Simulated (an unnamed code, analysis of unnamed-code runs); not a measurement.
**H centre (neutral interstitial F) in BaF2: hyperfine coupling against experiment**

Subject: H centre (neutral interstitial F) in BaF2. Wanted: its hyperfine coupling, in one set-up (PBE, 96-site cell, PBE lattice, 420 eV, k: the single point 1/4 1/4 1/4 then 2x2x2 shifted 0.5 0.5 0.5, valence spin density alone). The model is a cell of 96 host atoms with 1 F put in. The isotropic coupling follows from the spin density at the nucleus, the nuclear g-factor and the total spin.

What was measured. 19F on the interstitial side, contact part, printed as 265 G: 742.7 MHz, by EPR (spin resonance) (quoted in “Geometry and charge distribution of H centres in the fluorite structure”, 1981, S Parker, K S Song, C R A Catlow and A M Stoneham, quoting earlier work (1974)). 19F on the lattice side, contact part, printed as 246 G: 689.4 MHz, by EPR (spin resonance) (quoted in “Geometry and charge distribution of H centres in the fluorite structure”, 1981, S Parker, K S Song, C R A Catlow and A M Stoneham, quoting earlier work (1974)). The calculation is set beside it at the end.

Program: the unnamed code. Level of theory: plane-wave PAW DFT, PBE; relaxation of all atoms of a defect supercell. Results are calculated unless marked as measured.

### 1. Set-up

The cell holds 97 atoms: 32 Ba and 65 F. Its edges and angles: a = 12.492 Å, b = 12.492 Å, c = 12.492 Å, α = 90.0°, β = 90.0°, γ = 90.0°. It derives from BaF2 (space group Fm-3m). Nearest the centre at fractional (0.338, 0.338, 0.338): F97 at 0.81 Å, F12 at 1.16 Å, Ba27 at 2.55 Å, Ba16 at 2.55 Å, Ba50 at 2.55 Å, F6 at 2.74 Å, F7 at 2.74 Å, F8 at 2.74 Å.

The host's primitive cell comes from a first run (plane-wave PAW DFT, PBE; relaxation of the host's cell and atoms): vectors of 4.417, 4.417 and 4.417 Å. That is 20.31 Å³ an atom, 2.2 % over the diffraction cell's volume. The supercell is built on it.

### 2. Relaxation, charge 0

Every later number rests on the structure around the defect, so the atoms are relaxed at the host's lattice first.

File relax/input.yaml:

```yaml
relax:
  f_tol: 0.02
  max_steps: 80
  escape_saddle: false
crystal:
  lattice:
    - [12.49198254, 0.0, 0.0]
    - [0.0, 12.49198254, 0.0]
    - [0.0, 0.0, 12.49198254]
  atoms:
    - { symbol: Ba, position: [0.0, 0.0, 0.0] }
    - { symbol: Ba, position: [0.0, 0.25, 0.25] }
    - { symbol: Ba, position: [0.25, 0.0, 0.25] }
    - { symbol: Ba, position: [0.25, 0.25, 0.0] }
    - { symbol: F, position: [0.125, 0.125, 0.125] }
    - { symbol: F, position: [0.125, 0.375, 0.375] }
    - { symbol: F, position: [0.375, 0.125, 0.375] }
    - { symbol: F, position: [0.375, 0.375, 0.125] }
    - { symbol: F, position: [0.125, 0.125, 0.375] }
    - { symbol: F, position: [0.125, 0.375, 0.125] }
    - { symbol: F, position: [0.375, 0.125, 0.125] }
    - { symbol: F, position: [0.391178377, 0.391178377, 0.391178377] }
[... 3 atom lines left out ...]
    - { symbol: Ba, position: [0.25, 0.25, 0.5] }
    - { symbol: F, position: [0.125, 0.125, 0.625] }
[... 2 atom lines left out ...]
    - { symbol: F, position: [0.375, 0.375, 0.625] }
[... 1 atom line left out ...]
    - { symbol: F, position: [0.125, 0.375, 0.625] }
    - { symbol: F, position: [0.375, 0.125, 0.625] }
    - { symbol: F, position: [0.375, 0.375, 0.875] }
[... 2 atom lines left out ...]
    - { symbol: Ba, position: [0.25, 0.5, 0.25] }
[... 1 atom line left out ...]
    - { symbol: F, position: [0.125, 0.625, 0.125] }
[... 1 atom line left out ...]
    - { symbol: F, position: [0.375, 0.625, 0.375] }
[... 1 atom line left out ...]
    - { symbol: F, position: [0.125, 0.625, 0.375] }
[... 1 atom line left out ...]
    - { symbol: F, position: [0.375, 0.625, 0.125] }
[... 1 atom line left out ...]
    - { symbol: Ba, position: [0.0, 0.5, 0.5] }
[... 1 atom line left out ...]
    - { symbol: Ba, position: [0.25, 0.5, 0.75] }
    - { symbol: Ba, position: [0.25, 0.75, 0.5] }
    - { symbol: F, position: [0.125, 0.625, 0.625] }
[... 5 atom lines left out ...]
    - { symbol: F, position: [0.375, 0.625, 0.625] }
[... 2 atom lines left out ...]
    - { symbol: Ba, position: [0.5, 0.25, 0.25] }
[... 2 atom lines left out ...]
    - { symbol: F, position: [0.625, 0.125, 0.125] }
    - { symbol: F, position: [0.625, 0.375, 0.375] }
[... 2 atom lines left out ...]
    - { symbol: F, position: [0.625, 0.125, 0.375] }
    - { symbol: F, position: [0.625, 0.375, 0.125] }
[... 1 atom line left out ...]
    - { symbol: F, position: [0.875, 0.375, 0.375] }
    - { symbol: Ba, position: [0.5, 0.0, 0.5] }
    - { symbol: Ba, position: [0.5, 0.25, 0.75] }
[... 1 atom line left out ...]
    - { symbol: Ba, position: [0.75, 0.25, 0.5] }
    - { symbol: F, position: [0.625, 0.125, 0.625] }
[... 4 atom lines left out ...]
    - { symbol: F, position: [0.625, 0.375, 0.625] }
[... 2 atom lines left out ...]
    - { symbol: Ba, position: [0.5, 0.5, 0.0] }
    - { symbol: Ba, position: [0.5, 0.75, 0.25] }
    - { symbol: Ba, position: [0.75, 0.5, 0.25] }
[... 1 atom line left out ...]
    - { symbol: F, position: [0.625, 0.625, 0.125] }
[... 3 atom lines left out ...]
    - { symbol: F, position: [0.625, 0.625, 0.375] }
[... 3 atom lines left out ...]
    - { symbol: Ba, position: [0.5, 0.5, 0.5] }
[... 11 atom lines left out ...]
    - { symbol: F, position: [0.300504, 0.300504, 0.300504] }
basis:
  ecutwfc: 420
  xc_grid: 2
hamiltonian:
  xc: pbe
kpoints:
  mp_grid: { grid: [1, 1, 1], shift: [0.25, 0.25, 0.25] }
magnetization:
  spin_polarized: true
  initial_magnetization: 1
  spin_locking: { lock_magnetization: hard }
scf:
  occupations: { method: fermi_dirac, width: 0.01 }
  max_iter: 100
output:
  forces: true
checkpoint:
  write: "../relax.run"
  compress: false
  write_wavefunctions: true
  write_every: 100000
```

Launch:

```sh
$ dft run input.yaml --threads 4 --pin off --max-ram 14131MiB --backend cpu --events-out ev --progress --plain --runs-dir out
```

Numbers of over 12 decimals in the logs are rounded to 6 here.

Output:

```text
[... repeated set-up lines and file paths are left out, and long positions are rounded to six places ...]
Engine: dft, x86_64-unknown-linux-gnu
Pseudopotentials: kind: paw
Pseudopotential: Ba, paw, valence charge 10, recommended cutoff 420 eV (normal), Ba.paw
Pseudopotential: F, paw, valence charge 7, recommended cutoff 420 eV (normal), F.paw
Functional definition: PBE
  parameter kappa = 0.804
  parameter beta = 0.066725
  exchange = pbe_x(kappa = kappa, mu = beta*pi^2/3)
  correlation = pbe_c(beta = beta)
Crystal: 97 atoms, lattice volume = 1949.369 Å³
Basis set: ecut = 420 eV, 38089 PW (Γ), exchange–correlation on 180×180×180 points (8 copies of the dense FFT grid, shifted against one another)
Bands: 485, of which v1, the nominal top of the filled ones, is band 388 counted from 1 (387 counted from 0)
Symmetry: 6 space group operations
Space group: R3m (ITA 160), of the structure as read, at distance tolerance 1.2e-4 Å
Magnetic group: BNS 160.65 (UNI 1295), of the structure as read, at distance tolerance 1.2e-4 Å
k-points: 1
Non-local potential: Ba, projectors of the file, l = 0: 3, l = 1: 2, l = 2: 2, l = 3: 2
Non-local potential: F, projectors of the file, l = 0: 2, l = 1: 2, l = 2: 1
PAW form: soft (Blöchl's): semilocal exchange-correlation on the pseudo side does not see the compensation charge
PAW one-centre angular grid: Ba, 194 points (default); XC on 64 Gauss nodes
PAW one-centre angular grid: F, 110 points (default); XC on 64 Gauss nodes
Initial density: superposition of atomic densities (chi_scale 0.1, normalization cell, long waves kept (reshape's long-wave potential 0.34 eV rms))
Starting moments: Σ|m| = 1 μB on 97 of 97 sites
Initial wavefunctions: pseudopotential atomic-orbital guess
Functional: x = pbe(κ = 0.804, μ = 0.219515), c = pbe(β = 0.066725)
SCF iter   1: F=—  HF=-243216.982597 eV  |F-HF|=—  |Δ(HF+E_count)|=         —  Δρ=7.26e-2 (↑7.06e-2 ↓7.26e-2)  dr2=3.67e2  dr2_m=7.75e-1  M=1.000 μB ∫|m|=1.076 μB  β_m=0.30  ethr=3.10e-3  ⟨swp⟩=7.0  Hψ=4824  notcnv=0  defer=138
preconditioner: auto → Resta (q_TF=auto, 2.340 Å⁻¹)  ε∞=4.7  [insulator: Δε(μ)=0.330 eV  Ē_g=10.614 eV  σ=0.010 eV  W_gap=1.00  n_scr=436 (ndim 8)  ℏωp=20.3 eV  f_vac=0.000  D(μ)=0.00/eV (n_scr^D=0)  ε∞_Penn≈4.7]
spin=Collinear: Resta preconditioning applied to the charge; magnetization (m = ρ↑ − ρ↓) channel mixes plain (no charge-response kernel on spin).
SCF iter   2: F=—  HF=-243139.177670 eV  |F-HF|=—  |Δ(HF+E_count)|=    7.78e1  Δρ=2.08e-2 (↑1.87e-2 ↓2.08e-2)  dr2=5.33e1  dr2_m=7.20e-1  M=1.000 μB ∫|m|=1.107 μB  β_m=0.35  ethr=3.10e-3  ⟨swp⟩=4.5  Hψ=2273  notcnv=0  defer=174
SCF iter   3: F=—  HF=-243127.472726 eV  |F-HF|=—  |Δ(HF+E_count)|=    1.17e1  Δρ=1.16e-2 (↑1.07e-2 ↓1.16e-2)  dr2=1.94e1  dr2_m=2.78e-1  M=1.000 μB ∫|m|=1.097 μB  β_m=0.68  ethr=3.10e-3  ⟨swp⟩=3.0  Hψ=1524  notcnv=0  defer=186
SCF iter   4: F=—  HF=-243122.102185 eV  |F-HF|=—  |Δ(HF+E_count)|=    5.37e0  Δρ=1.48e-2 (↑5.40e-3 ↓1.48e-2)  dr2=5.69e0  dr2_m=5.54e-1  M=1.000 μB ∫|m|=1.103 μB  β_m=0.57  ethr=2.50e-3  ⟨swp⟩=4.5  Hψ=1918  notcnv=0  defer=186
SCF iter   5: F=—  HF=-243121.421837 eV  |F-HF|=—  |Δ(HF+E_count)|=   6.80e-1  Δρ=2.95e-3 (↑2.52e-3 ↓2.95e-3)  dr2=6.24e-1  dr2_m=6.83e-3  M=1.000 μB ∫|m|=1.098 μB  β_m=0.70  ethr=7.34e-4  ⟨swp⟩=2.5  Hψ=1869  notcnv=0  defer=186
SCF iter   6: F=—  HF=-243121.767992 eV  |F-HF|=—  |Δ(HF+E_count)|=   3.46e-1  Δρ=1.40e-3 (↑1.24e-3 ↓1.40e-3)  dr2=1.29e-1  dr2_m=7.01e-4  M=1.000 μB ∫|m|=1.101 μB  β_m=0.71  ethr=8.06e-5  ⟨swp⟩=4.5  Hψ=1883  notcnv=0  defer=186
SCF iter   7: F=—  HF=-243121.860367 eV  |F-HF|=—  |Δ(HF+E_count)|=   9.24e-2  Δρ=8.80e-4 (↑5.73e-4 ↓8.80e-4)  dr2=3.17e-2  dr2_m=1.14e-3  M=1.000 μB ∫|m|=1.098 μB  β_m=0.69  ethr=1.66e-5  ⟨swp⟩=5.0  Hψ=1976  notcnv=0  defer=186
SCF iter   8: F=—  HF=-243121.892478 eV  |F-HF|=—  |Δ(HF+E_count)|=   3.21e-2  Δρ=2.45e-4 (↑1.78e-4 ↓2.45e-4)  dr2=2.84e-3  dr2_m=9.13e-5  M=1.000 μB ∫|m|=1.099 μB  β_m=0.81  ethr=4.09e-6  ⟨swp⟩=4.0  Hψ=1913  notcnv=0  defer=186
SCF iter   9: F=—  HF=-243121.901450 eV  |F-HF|=—  |Δ(HF+E_count)|=   8.97e-3  Δρ=2.30e-4 (↑1.46e-4 ↓2.30e-4)  dr2=1.89e-3  dr2_m=6.78e-5  M=1.000 μB ∫|m|=1.098 μB  β_m=0.65  ethr=3.67e-7  ⟨swp⟩=3.0  Hψ=1576  notcnv=0  defer=186
SCF iter  10: F=—  HF=-243121.901778 eV  |F-HF|=—  |Δ(HF+E_count)|=   3.29e-4  Δρ=3.13e-5 (↑2.42e-5 ↓3.13e-5)  dr2=3.91e-5  dr2_m=1.77e-6  M=1.000 μB ∫|m|=1.098 μB  β_m=0.78  ethr=2.44e-7  ⟨swp⟩=2.0  Hψ=1504  notcnv=0  defer=186
SCF iter  11: F=—  HF=-243121.901970 eV  |F-HF|=—  |Δ(HF+E_count)|=   1.92e-4  Δρ=1.82e-5 (↑1.56e-5 ↓1.82e-5)  dr2=1.36e-5  dr2_m=3.26e-7  M=1.000 μB ∫|m|=1.098 μB  β_m=0.73  ethr=1.29e-9  ⟨swp⟩=4.0  Hψ=2951  notcnv=0
SCF iter  12: F=-243121.901988 eV  HF=-243121.901986 eV  |F-HF|=1.67e-6  |Δ(HF+E_count)|=   1.58e-5  Δρ=1.07e-5 (↑7.35e-6 ↓1.07e-5)  dr2=3.89e-6  dr2_m=2.34e-7  M=1.000 μB ∫|m|=1.098 μB  ethr=1.29e-9  ⟨swp⟩=4.0  Hψ=2552  notcnv=0
SCF 1 converged in 12 iterations: F = -243121.901988 eV  dr2 = 3.89e-6
  greatest PAW one-centre occupation: 0.955 electrons in one spin orbital (limit 2), on the Ba atom at site 84 (counted from 0), in its partial waves of l = 0
relax step   1: F+E_penalty+E_count = -243121.90198794 eV  Δ(F+E_penalty+E_count) = +0.000e0 eV  max|allowed force component| = 8.411e-1 eV/Å  Δτ_max = 0.0000 Å  (12 SCF iters, dr2 threshold 1.00e-5 eV, accepted)
[... the SCF cycles and remarks between the steps are left out from here to the last step ...]
relax step   2: F+E_penalty+E_count = -243122.08294027 eV  Δ(F+E_penalty+E_count) = -1.810e-1 eV  max|allowed force component| = 4.122e-1 eV/Å  Δτ_max = 0.1997 Å  (8 SCF iters, dr2 threshold 4.42e-5 eV, accepted)
relax step   3: F+E_penalty+E_count = -243122.29669466 eV  Δ(F+E_penalty+E_count) = -2.138e-1 eV  max|allowed force component| = 6.806e-2 eV/Å  Δτ_max = 0.2000 Å  (9 SCF iters, dr2 threshold 1.06e-5 eV, accepted)
relax step   4: F+E_penalty+E_count = -243122.31538944 eV  Δ(F+E_penalty+E_count) = -1.869e-2 eV  max|allowed force component| = 4.602e-2 eV/Å  Δτ_max = 0.1324 Å  (11 SCF iters, accepted)
relax step   5: F+E_penalty+E_count = -243122.32162032 eV  Δ(F+E_penalty+E_count) = -6.231e-3 eV  max|allowed force component| = 2.184e-2 eV/Å  Δτ_max = 0.0133 Å  (8 SCF iters, accepted)
SCF iter   1: F=—  HF=-243122.317092 eV  |F-HF|=—  |Δ(HF+E_count)|=         —  Δρ=1.23e-3 (↑2.39e-4 ↓1.23e-3)  dr2=1.06e-2  dr2_m=6.95e-3  M=1.000 μB ∫|m|=1.099 μB  β_m=0.30  ethr=4.40e-6  ⟨swp⟩=5.5  Hψ=2635  notcnv=0  defer=186
SCF iter   2: F=—  HF=-243122.319353 eV  |F-HF|=—  |Δ(HF+E_count)|=   2.26e-3  Δρ=8.09e-4 (↑1.96e-4 ↓8.09e-4)  dr2=2.63e-3  dr2_m=3.13e-3  M=1.000 μB ∫|m|=1.099 μB  β_m=0.44  ethr=1.37e-6  ⟨swp⟩=2.0  Hψ=1657  notcnv=0  defer=186
SCF iter   3: F=—  HF=-243122.321958 eV  |F-HF|=—  |Δ(HF+E_count)|=   2.60e-3  Δρ=4.40e-4 (↑8.47e-5 ↓4.40e-4)  dr2=1.82e-3  dr2_m=8.83e-4  M=1.000 μB ∫|m|=1.099 μB  β_m=0.46  ethr=3.39e-7  ⟨swp⟩=2.0  Hψ=1496  notcnv=0  defer=186
SCF iter   4: F=—  HF=-243122.322570 eV  |F-HF|=—  |Δ(HF+E_count)|=   6.11e-4  Δρ=1.08e-4 (↑3.38e-5 ↓1.08e-4)  dr2=2.18e-4  dr2_m=4.88e-5  M=1.000 μB ∫|m|=1.099 μB  β_m=0.40  ethr=2.35e-7  ⟨swp⟩=2.0  Hψ=1496  notcnv=0  defer=186
SCF iter   5: F=—  HF=-243122.322564 eV  |F-HF|=—  |Δ(HF+E_count)|=   5.91e-6  Δρ=3.09e-5 (↑1.81e-5 ↓3.09e-5)  dr2=1.17e-5  dr2_m=5.33e-6  M=1.000 μB ∫|m|=1.099 μB  β_m=0.62  ethr=2.81e-8  ⟨swp⟩=2.0  Hψ=1496  notcnv=0  defer=186
SCF iter   6: F=—  HF=-243122.322619 eV  |F-HF|=—  |Δ(HF+E_count)|=   5.52e-5  Δρ=8.27e-6 (↑3.97e-6 ↓8.27e-6)  dr2=1.46e-6  dr2_m=2.94e-7  M=1.000 μB ∫|m|=1.099 μB  β_m=0.59  ethr=1.51e-9  ⟨swp⟩=2.0  Hψ=1527  notcnv=0  defer=186
SCF iter   7: F=—  HF=-243122.322619 eV  |F-HF|=—  |Δ(HF+E_count)|=   2.20e-8  Δρ=2.89e-6 (↑1.60e-6 ↓2.89e-6)  dr2=2.04e-7  dr2_m=4.17e-8  M=1.000 μB ∫|m|=1.099 μB  β_m=0.68  ethr=1.88e-10  ⟨swp⟩=2.0  Hψ=1493  notcnv=0  defer=186
SCF iter   8: F=-243122.322619 eV  HF=-243122.322619 eV  |F-HF|=1.72e-9  |Δ(HF+E_count)|=   6.17e-8  Δρ=7.98e-7 (↑5.78e-7 ↓7.98e-7)  dr2=2.52e-8  dr2_m=1.34e-9  M=1.000 μB ∫|m|=1.099 μB  ethr=1.29e-11  ⟨swp⟩=4.0  Hψ=2696  notcnv=0
SCF 6 converged in 8 iterations: F = -243122.322619 eV  dr2 = 2.52e-8
relax step   6: F+E_penalty+E_count = -243122.32261899 eV  Δ(F+E_penalty+E_count) = -9.987e-4 eV  max|allowed force component| = 6.937e-3 eV/Å  Δτ_max = 0.0235 Å  (8 SCF iters, accepted)
NSCF: frozen V_eff on 1 k-points
the band table was solved once a step of the walk had ended and its energy, with any forces and stress, was formed, with the checks that follow a solve (3621 applications of the Hamiltonian). They found nothing against the state; [...]
SCF converged after 8 iterations
Stability checked in part: among states of this total moment the steps that led to this state did not find it unstable. No probe was made; neither looks for a lower state of another moment (fixed_total_moment; see scf.lower_state_search)
Magnetization: 1.0000 μB (388.0000 up, 387.0000 down)
Absolute magnetization: 1.1011 μB (∫|ρ↑−ρ↓|, with the PAW one-centre terms)
Spin contamination: 0.0023 ħ² per cell (⟨S²⟩ above its minimum at these occupations)
Per-site moments (μB) at R_I (Å): [(0.000357212, 1.114659), (-0.000209225, 1.111507), (-0.000209225, 1.111507), [... 94 left out ...]
Free energy (F): -243122.322619 eV
Harris-Foulkes:  -243122.322619 eV  (|F-HF|=1.72e-9)
Internal energy: -243122.322619 eV  (E = F + TS)
E sigma→0 (E₀):  -243122.322619 eV
Fermi energy:    3.233991 (↑ 6.543905, ↓ 3.233750) eV
--- Per-component energies (eV) ---
  E_band       = -3422.983947
  E_kinetic    = 18861.643958
  E_local      = -50670.549196  (includes V_loc(G=0)·N_el)
  E_nonlocal   = 6584.683906
  E_hartree    = 19149.993141
  E_xc         = -10635.241031
  E_vxc        = -11074.068617  (∫ρ·V_xc dr)
  E_paw        = -180247.855532  (= ΣΔE_a)
  E_vpaw       = -5424.810240  (= ΣTr[D̂ρ^β])
  E_aug_tail   = 0.133764  (compensation charges beyond the density's cutoff)
  E_ewald      = -46165.131628
  E_smearing   = -0.000000  (= −TS)
  E_closure    = 0.000000  (closes the sum)
  Σ components = -243122.322619   (vs F -243122.322619, Δ=0.00e0)
--- Forces (eV/Å), atoms counted from 1 ---
  atom   1  Ba    -0.00249240    -0.00249240    -0.00249240
  atom   2  Ba    -0.00178163     0.00091684     0.00091684
  [... 3 atoms left out ...]
  atom   6  F      0.00693772    -0.00028257    -0.00028257
  atom   7  F     -0.00028257     0.00693772    -0.00028257
  atom   8  F     -0.00028257    -0.00028257     0.00693772
  [... 3 atoms left out ...]
  atom  12  F      0.00128356     0.00128356     0.00128356
  [... 3 atoms left out ...]
  atom  16  Ba    -0.00664193    -0.00664193    -0.00271051
  [... 10 atoms left out ...]
  atom  27  Ba    -0.00664193    -0.00271051    -0.00664193
  [... 3 atoms left out ...]
  atom  31  F      0.00593309    -0.00020933     0.00593309
  [... 18 atoms left out ...]
  atom  50  Ba    -0.00271051    -0.00664193    -0.00664193
  [... 34 atoms left out ...]
  atom  85  Ba     0.00220362     0.00220362     0.00220362
  [... 11 atoms left out ...]
  atom  97  F     -0.00285835    -0.00285835    -0.00285835
  max |Σ_I F_I| component: 3.70e-5 eV/Å
--- Band table (eV) ---
  k-point 0 ↑: bands = ["-20.0772", "-20.0285", "-19.9817", "-19.9817", [... 477 left out ...] "12.8922", "12.9257", "12.9257", "12.9773"]
  k-point 0 ↓: bands = ["-20.0673", "-20.0230", "-19.9818", "-19.9818", [... 477 left out ...] "12.8980", "12.9274", "12.9274", "12.9812"]
--- Relaxed structure (6 steps of the walk, 6 accepted, 0 SCFs on fresh bases) ---
  F+E_penalty+E_count = -243122.32261899 eV   max|allowed force component| = 6.937e-3 eV/Å
  atoms:
    - { symbol: Ba, position: [0.001479, 0.001479, 0.001479] }
    - { symbol: Ba, position: [0.002044, 0.252067, 0.252067] }
    [... 3 atoms left out ...]
    - { symbol: F, position: [0.116297, 0.381439, 0.381439] }
    - { symbol: F, position: [0.381439, 0.116297, 0.381439] }
    - { symbol: F, position: [0.381439, 0.381439, 0.116297] }
    [... 3 atoms left out ...]
    - { symbol: F, position: [0.374917, 0.374917, 0.374917] }
    [... 3 atoms left out ...]
    - { symbol: Ba, position: [0.246270, 0.246270, 0.500512] }
    [... 10 atoms left out ...]
    - { symbol: Ba, position: [0.246270, 0.500512, 0.246270] }
    [... 3 atoms left out ...]
    - { symbol: F, position: [0.375251, 0.619558, 0.375251] }
    [... 18 atoms left out ...]
    - { symbol: Ba, position: [0.500512, 0.246270, 0.246270] }
    [... 34 atoms left out ...]
    - { symbol: Ba, position: [0.503553, 0.503553, 0.503553] }
    [... 11 atoms left out ...]
    - { symbol: F, position: [0.278816, 0.278816, 0.278816] }
```

Run time: 3.5 min. Hardware: 4 threads of AMD EPYC 9R45, shared host; peak memory 9.1 GiB; 14 min of CPU time.

(Continued in part 2 of 2.)

[Logs are printed without paths, hosts, clocks, repeated set-up lines and the standing remarks that a program may print on its own settings, such as how far it seeks lower states.]

[Hosts, paths, dates, database ids (printed as entryN), source tags and the programs' standing remarks are cut or masked in the printed files.]

[For some hosts the program warned that the k-mesh of the response run may be too coarse for force constants and the static dielectric constant; such warnings are not shown here.]
